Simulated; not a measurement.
**LaYO2F2 (model structure): convergence and level of theory in optics**

Aim: to see which settings the spectrum of LaYO2F2 (model structure) depends on, and what each costs. The structure is a model built here, which may or may not match a known phase. It was built so: 1 of the 2 La atoms of the cell replaced by Y in the P4/nmm structure of LaOF.

Method: DFT, PBE, plane-wave PAW, default files, scalar-relativistic, independent-particle optical response without local fields.

Most raw output is cut from this account.

### Step 1. The structure

The structure is tetragonal, space group P4mm (No. 99). The conventional cell has a = 3.996 Å, b = 3.996 Å, c = 5.716 Å, α = 90.00°, β = 90.00°, γ = 90.00°. Nearest to La lie 4 F at 2.37 Å and 4 O at 2.55 Å. Nearest to Y lie 4 F at 2.37 Å and 4 O at 2.55 Å. F has 2 La at 2.37 Å and 2 Y at 2.37 Å nearest. Nearest to O lie 2 Y at 2.55 Å and 2 La at 2.55 Å. 1 of the 2 La atoms of the cell replaced by Y in the P4/nmm structure of LaOF. Farther neighbours and most contacts between anions are not listed.

As a file:

```cif
data_structure
_symmetry_space_group_name_H-M 'P 1'
_symmetry_Int_Tables_number 1
_cell_length_a 3.9962
_cell_length_b 3.9962
_cell_length_c 5.7163
_cell_angle_alpha 90.000
_cell_angle_beta 90.000
_cell_angle_gamma 90.000
_cell_volume 91.29
loop_
_atom_site_label
_atom_site_type_symbol
_atom_site_fract_x
_atom_site_fract_y
_atom_site_fract_z
_atom_site_occupancy
La1 La 0.00000 0.50000 0.77800 1
Y2 Y 0.50000 0.00000 0.22200 1
F3 F 0.50000 0.50000 0.00000 1
F4 F 0.00000 0.00000 0.00000 1
O5 O 0.50000 0.50000 0.50000 1
O6 O 0.00000 0.00000 0.50000 1
```

### Step 2. Relaxation

The structure was built or cut out here, so it is relaxed before any spectrum is computed.

This step: DFT, PBE, plane-wave PAW, default files, scalar-relativistic, relaxation.

Contents of input.yaml:

```yaml
crystal:
  lattice:
    - [3.99616318, 0.0, 0.0]
    - [0.0, 3.99616318, 0.0]
    - [0.0, 0.0, 5.71634]
  atoms:
    - { symbol: La, position: [0.0, 0.5, 0.778] }
    - { symbol: "Y", position: [0.5, 0.0, 0.222] }
    - { symbol: F, position: [0.5, 0.5, 0.0] }
    - { symbol: F, position: [0.0, 0.0, 0.0] }
    - { symbol: O, position: [0.5, 0.5, 0.5] }
    - { symbol: O, position: [0.0, 0.0, 0.5] }
kpoints:
  mp_grid: { grid: [6, 6, 4] }
scf:
  occupations: { method: fermi_dirac, width: 0.05 }
hamiltonian:
  xc: pbe
  pseudopotentials: { kind: paw }
output:
  forces: true
  stress: true
relax:
  f_tol: 0.02
  max_steps: 50
  cell: {}
```

On the command line:

```
$ dft run input.yaml --threads 2 --pin off --max-ram 5120MiB --backend cpu --events-out ev --progress --plain --runs-dir out
```

Wall time 12 s (2 threads of AMD EPYC 9R45, shared host); peak memory 0.47 GiB; 24 s of CPU time.

Step by step:

```
step  energy less that of the first step (eV)  largest force component (eV/Å)  pressure (GPa)  volume (Å³)
   1                                   0.0000                          8.8224           -1.66        91.29
   2                                  -2.5354                          4.5171           -3.09        90.55
   3                                  -3.4455                          0.4257            2.60        88.49
   4                                  -3.4681                          0.2631            0.51        89.64
   5                                  -3.4697                          0.1218            0.09        90.09
   6                                  -3.4704                          0.0844           -0.04        90.19
   7                                  -3.4711                          0.0216           -0.05        90.21
   8                                  -3.4712                          0.0019           -0.01        90.17
  9*                                  -3.4678                          0.0019           -0.08        90.17
  10                                  -3.4680                          0.0008            0.00        90.11
 11*                                  -3.4679                          0.0008           -0.01        90.11
```

Relaxation steps marked * repeat the geometry before them on a plane-wave basis chosen anew for their cell, so energy and pressure can jump there.

Forces are held to the 8 operations that the run works with; a distortion that breaks them can't arise in this run.

```
conventional cell, symmetrised  before  after  change
                         a (Å)   3.996  3.973  -0.6 %
                         b (Å)   3.996  3.973  -0.6 %
                         c (Å)   5.716  5.708  -0.2 %
              volume (Å³/atom)   15.21  15.02  -1.3 %
```

The atoms that moved most (Å, as changes of fractional coordinates times the final cell):

```
atom     dx     dy      dz  length
  Y2  0.000  0.000   0.393   0.393
 La1  0.000  0.000  -0.364   0.364
  O6  0.000  0.000  -0.075   0.075
  O5  0.000  0.000  -0.075   0.075
  F4  0.000  0.000   0.060   0.060
  F3  0.000  0.000   0.060   0.060
```

Final coordinates:

```
La Y F O
1.0
     3.97344    0.00000    0.00000
     0.00000    3.97344    0.00000
     0.00000    0.00000    5.70762
La Y F O
1 1 2 2
Direct
  0.00000 0.50000 0.71423
  0.50000 0.00000 0.29086
  0.50000 0.50000 0.01056
  0.00000 0.00000 0.01056
  0.50000 0.50000 0.48690
  0.00000 0.00000 0.48690
```

The relaxation ends with a largest force component of 8.1e-4 eV/Å and a pressure of -0.01 GPa.

### Step 3. Spectrum

The spectrum is a sum over vertical transitions between filled and empty bands at the fixed density, so many empty bands are needed.

This step: DFT, PBE, plane-wave PAW, default files, scalar-relativistic, independent-particle optical response without local fields.

Contents of input.yaml:

```yaml
crystal:
  lattice:
    - [3.97343837, 0.0, 0.0]
    - [0.0, 3.97343837, 0.0]
    - [0.0, 0.0, 5.7076247346]
  atoms:
    - { symbol: La, position: [0.0, 0.5, 0.7142275602] }
    - { symbol: "Y", position: [0.5, 0.0, 0.2908634744] }
    - { symbol: F, position: [0.5, 0.5, 0.0105559981] }
    - { symbol: F, position: [0.0, 0.0, 0.0105559981] }
    - { symbol: O, position: [0.5, 0.5, 0.4868984847] }
    - { symbol: O, position: [0.0, 0.0, 0.4868984847] }
kpoints:
  mp_grid: { grid: [6, 6, 4] }
scf:
  occupations: { method: fixed }
hamiltonian:
  xc: pbe
  pseudopotentials: { kind: paw }
output:
  optics:
    e_range: [0, 30]
    de: 0.05
    sigma: 0.1
    nscf_kmesh: { grid: [6, 6, 6] }
    bands: auto
```

Elapsed: 29 s, on 2 threads; peak memory 1.6 GiB.

Numbers from this step:

```
electronic dielectric constant ε∞, mean over x, y and z (by symmetry where fewer were run) : 3.691
absorption onset, first axis (α over 10⁴ cm⁻¹, or the direct gap if that lies higher)      : 4.766 eV
main peak of Im epsilon, first axis                                                        : 9.294 eV
least direct gap on the mesh                                                               : 4.766 eV
bands summed                                                                               : 108
spectra valid up to                                                                        : 44.94 eV
program's estimate of the k-sum error in Im epsilon                                        : 0.21 %
electrons in the f-sum                                                                     : 36.81
```

The Im ε has structure finer than the step of the table below, so its rows give means over 0.5 eV, whole bins alone (the curve runs from 0 to 30 eV). Peaks (eV: height): E ∥ x or y 8.20: 6.08, 9.30: 7.06, 20.60: 2.48, 26.30: 2.05; E ∥ z 6.70: 3.69, 7.85: 4.32, 9.20: 7.26, 10.35: 5.75, 23.40: 2.64, 27.25: 2.02, 28.90: 1.94.

Im ε against photon energy; means over each step:

```
photon energy (eV)  E ∥ x or y   E ∥ z
               4.0           0       0
               4.5      0.0147  3.1e-4
               5.0       0.964  0.0528
               5.5        2.20   0.603
               6.0        2.38    1.60
               6.5        3.14    2.56
               7.0        3.13    2.97
               7.5        3.19    2.95
               8.0        5.11    3.82
               8.5        5.09    3.77
               9.0        5.13    6.45
               9.5        6.61    5.71
              10.0        5.97    4.57
              10.5        4.16    5.01
              11.0        2.17    3.60
              11.5        1.30    2.07
              12.0        1.26    1.55
              12.5        1.01   0.980
              13.0       0.774   0.936
              13.5       0.989   0.941
              14.0       0.849   0.712
              14.5       0.544   0.664
              15.0       0.498   0.640
              15.5       0.542   0.451
              16.0       0.645   0.452
              16.5       0.748   0.717
              17.0        1.04   0.936
              17.5       0.792   0.667
              18.0        1.33    1.17
              18.5        1.52    2.15
              19.0        1.79    1.92
              19.5        2.00    2.11
              20.0        1.96    1.90
              20.5        2.28    2.00
              21.0        1.98    1.86
              21.5        2.06    1.68
              22.0        2.25    1.82
              22.5        1.62    1.84
              23.0        1.45    2.05
              23.5        1.30    1.83
              24.0       0.797   0.903
              24.5       0.719   0.840
              25.0       0.914    1.12
              25.5        1.14    1.08
              26.0        1.21    1.40
              26.5        1.73    1.67
              27.0        1.25    1.68
              27.5        1.34    1.48
              28.0        1.27    1.14
              28.5        1.39    1.29
              29.0       0.994    1.32
              29.5       0.781   0.508
```

### Step 4. Volume, +2 %

Deforming the cell changes overlaps and with them gaps and oscillator strengths.

input.yaml, as its differences from that of step 3:

```diff
@@ -2,5 +2,5 @@
   lattice:
-    - [3.97343837, 0.0, 0.0]
-    - [0.0, 3.97343837, 0.0]
-    - [0.0, 0.0, 5.7076247346]
+    - [3.9997532983, 0.0, 0.0]
+    - [0.0, 3.9997532983, 0.0]
+    - [0.0, 0.0, 5.7454246755]
   atoms:
```

Elapsed: 29 s, on 2 threads; peak memory 1.5 GiB.

This step gave:

```
electronic dielectric constant ε∞, mean over x, y and z (by symmetry where fewer were run) : 3.680
absorption onset, first axis (α over 10⁴ cm⁻¹, or the direct gap if that lies higher)      : 4.704 eV
main peak of Im epsilon, first axis                                                        : 9.118 eV
least direct gap on the mesh                                                               : 4.704 eV
spectra valid up to                                                                        : 44.41 eV
program's estimate of the k-sum error in Im epsilon                                        : 0.22 %
electrons in the f-sum                                                                     : 36.66
```

The atoms keep their fractional positions in the strained cell; they aren't relaxed.

The Im ε, E ∥ x or y has structure finer than the step of the table below, so its rows give means over 1 eV, whole bins alone (the curve runs from 0 to 30 eV). Peaks (eV: height): base run 8.2: 6.08, 9.3: 7.06, 20.6: 2.48, 26.3: 2.05; volume, +2 % 8.0: 6.04, 9.1: 7.00, 20.6: 2.50, 26.3: 2.10.

The runs together, line E ∥ x or y. Table of Im ε, E ∥ x or y by photon energy; means over each step:

```
photon energy (eV)  base run  volume, +2 %
                 4         0        2.3e-5
                 5     0.943          1.18
                 6      2.65          2.62
                 7      3.05          3.11
                 8      4.83          5.02
                 9      5.38          5.65
                10      5.80          5.28
                11      2.33          1.83
                12      1.20          1.14
                13     0.860         0.879
                14     0.823         0.691
                15     0.503         0.516
                16     0.629         0.650
                17     0.923         0.860
                18      1.29          1.32
                19      1.79          1.81
                20      1.97          2.08
                21      2.06          2.06
                22      2.13          1.99
                23      1.47          1.44
                24     0.843         0.776
                25     0.925         0.920
                26      1.36          1.33
                27      1.38          1.37
                28      1.31          1.32
                29      1.03         0.979
```

ε∞ goes from 3.69 to 3.68, the least direct gap goes from 4.77 to 4.70 eV, the onset goes from 4.77 to 4.70 eV and the main peak goes from 9.29 to 9.12 eV, at about the same cost.

### Step 5. Functional r2SCAN

r2SCAN is a meta-GGA; through the kinetic-energy density it tends to open gaps somewhat over a GGA.

This step: DFT, r2SCAN, plane-wave PAW, default files, scalar-relativistic, independent-particle optical response without local fields.

input.yaml, as its differences from that of step 4:

```diff
@@ -2,5 +2,5 @@
   lattice:
-    - [3.9997532983, 0.0, 0.0]
-    - [0.0, 3.9997532983, 0.0]
-    - [0.0, 0.0, 5.7454246755]
+    - [3.97343837, 0.0, 0.0]
+    - [0.0, 3.97343837, 0.0]
+    - [0.0, 0.0, 5.7076247346]
   atoms:
@@ -17,3 +17,3 @@
 hamiltonian:
-  xc: pbe
+  xc: r2scan
   pseudopotentials: { kind: paw }
```

Run time: 43 s. Hardware: 2 threads; peak memory 1.9 GiB.

Read-outs, printed or worked out from the files:

* electronic dielectric constant ε∞, mean over x, y and z (by symmetry where fewer were run): 3.411
* absorption onset, first axis (α over 10⁴ cm⁻¹, or the direct gap if that lies higher): 5.162 eV
* main peak of Im epsilon, first axis: 9.894 eV
* least direct gap on the mesh: 5.162 eV
* spectra valid up to: 46.63 eV
* program's estimate of the k-sum error in Im epsilon: 0.17 %
* electrons in the f-sum: 38.45

The Im ε, E ∥ x or y has structure finer than the step of the table below, so its rows give means over 1 eV, whole bins alone (the curve runs from 0 to 30 eV). Peaks (eV: height): base run 8.2: 6.08, 9.3: 7.06, 20.6: 2.48, 26.3: 2.05; functional r2SCAN 6.3: 2.86, 6.9: 3.18, 8.8: 5.20, 9.9: 6.36, 22.9: 2.35, 27.5: 1.78.

The runs together, line E ∥ x or y. Table of Im ε, E ∥ x or y by photon energy; means over each step:

```
photon energy (eV)  base run  functional r2SCAN
                 4         0                  0
                 5     0.943              0.222
                 6      2.65               1.67
                 7      3.05               2.86
                 8      4.83               2.87
                 9      5.38               4.42
                10      5.80               5.68
                11      2.33               4.54
                12      1.20               1.53
                13     0.860               1.04
                14     0.823              0.790
                15     0.503              0.716
                16     0.629              0.455
                17     0.923              0.612
                18      1.29              0.932
                19      1.79               1.24
                20      1.97               1.76
                21      2.06               1.82
                22      2.13               1.93
                23      1.47               2.18
                24     0.843               1.46
                25     0.925              0.944
                26      1.36              0.781
                27      1.38               1.27
                28      1.31               1.38
                29      1.03               1.22
```

ε∞ goes from 3.69 to 3.41, the least direct gap goes from 4.77 to 5.16 eV, the onset goes from 4.77 to 5.16 eV and the main peak goes from 9.29 to 9.89 eV, at 1.5 times the base run's time.

### Step 6. Functional RPBE

Another local or semilocal functional on the same cell shows how much of the result is the choice of functional.

This step: DFT, RPBE, plane-wave PAW, default files, scalar-relativistic, independent-particle optical response without local fields.

input.yaml, as its differences from that of step 5:

```diff
@@ -17,3 +17,3 @@
 hamiltonian:
-  xc: r2scan
+  xc: rpbe
   pseudopotentials: { kind: paw }
```

Run time: 29 s. Hardware: 2 threads; peak memory 1.6 GiB.

This step gave:

* electronic dielectric constant ε∞, mean over x, y and z (by symmetry where fewer were run): 3.631
* absorption onset, first axis (α over 10⁴ cm⁻¹, or the direct gap if that lies higher): 4.884 eV
* main peak of Im epsilon, first axis: 9.321 eV
* least direct gap on the mesh: 4.884 eV
* spectra valid up to: 45.10 eV
* program's estimate of the k-sum error in Im epsilon: 0.15 %
* electrons in the f-sum: 36.86

The Im ε, E ∥ x or y has structure finer than the step of the table below, so its rows give means over 0.5 eV, whole bins alone (the curve runs from 0 to 30 eV). Peaks (eV: height): base run 8.20: 6.08, 9.30: 7.06, 20.60: 2.48, 26.30: 2.05; functional RPBE 8.25: 6.21, 9.30: 7.01, 9.75: 7.00, 20.70: 2.50, 26.45: 2.17.

The runs together, line E ∥ x or y. The Im ε, E ∥ x or y by photon energy; means over each step:

```
photon energy (eV)  base run  functional RPBE
               4.0         0                0
               4.5    0.0147           4.4e-4
               5.0     0.964            0.672
               5.5      2.20             2.12
               6.0      2.38             2.09
               6.5      3.14             2.95
               7.0      3.13             3.06
               7.5      3.19             3.15
               8.0      5.11             4.79
               8.5      5.09             5.32
               9.0      5.13             4.88
               9.5      6.61             6.54
              10.0      5.97             6.19
              10.5      4.16             4.27
              11.0      2.17             2.23
              11.5      1.30             1.29
              12.0      1.26             1.22
              12.5      1.01            0.983
              13.0     0.774            0.704
              13.5     0.989            0.941
              14.0     0.849            0.837
              14.5     0.544            0.554
              15.0     0.498            0.479
              15.5     0.542            0.498
              16.0     0.645            0.599
              16.5     0.748            0.658
              17.0      1.04            0.997
              17.5     0.792            0.819
              18.0      1.33             1.07
              18.5      1.52             1.64
              19.0      1.79             1.62
              19.5      2.00             2.18
              20.0      1.96             1.87
              20.5      2.28             2.28
              21.0      1.98             2.05
              21.5      2.06             2.02
              22.0      2.25             2.37
              22.5      1.62             1.79
              23.0      1.45             1.45
              23.5      1.30             1.36
              24.0     0.797            0.816
              24.5     0.719            0.748
              25.0     0.914            0.750
              25.5      1.14             1.15
              26.0      1.21             1.02
              26.5      1.73             1.85
              27.0      1.25             1.30
              27.5      1.34             1.45
              28.0      1.27             1.19
              28.5      1.39             1.47
              29.0     0.994             1.06
              29.5     0.781            0.855
```

ε∞ goes from 3.69 to 3.63, the least direct gap goes from 4.77 to 4.88 eV, the onset goes from 4.77 to 4.88 eV and the main peak goes from 9.29 to 9.32 eV, at about the same cost.

(Continued in part 2 of 2.)

[Logs are printed without paths, hosts, clocks, repeated set-up lines and the standing remarks that a program may print on its own settings, such as how far it seeks lower states.]

[Hosts, paths, dates, database ids (printed as entryN), source tags and the programs' standing remarks are cut or masked in the printed files.]
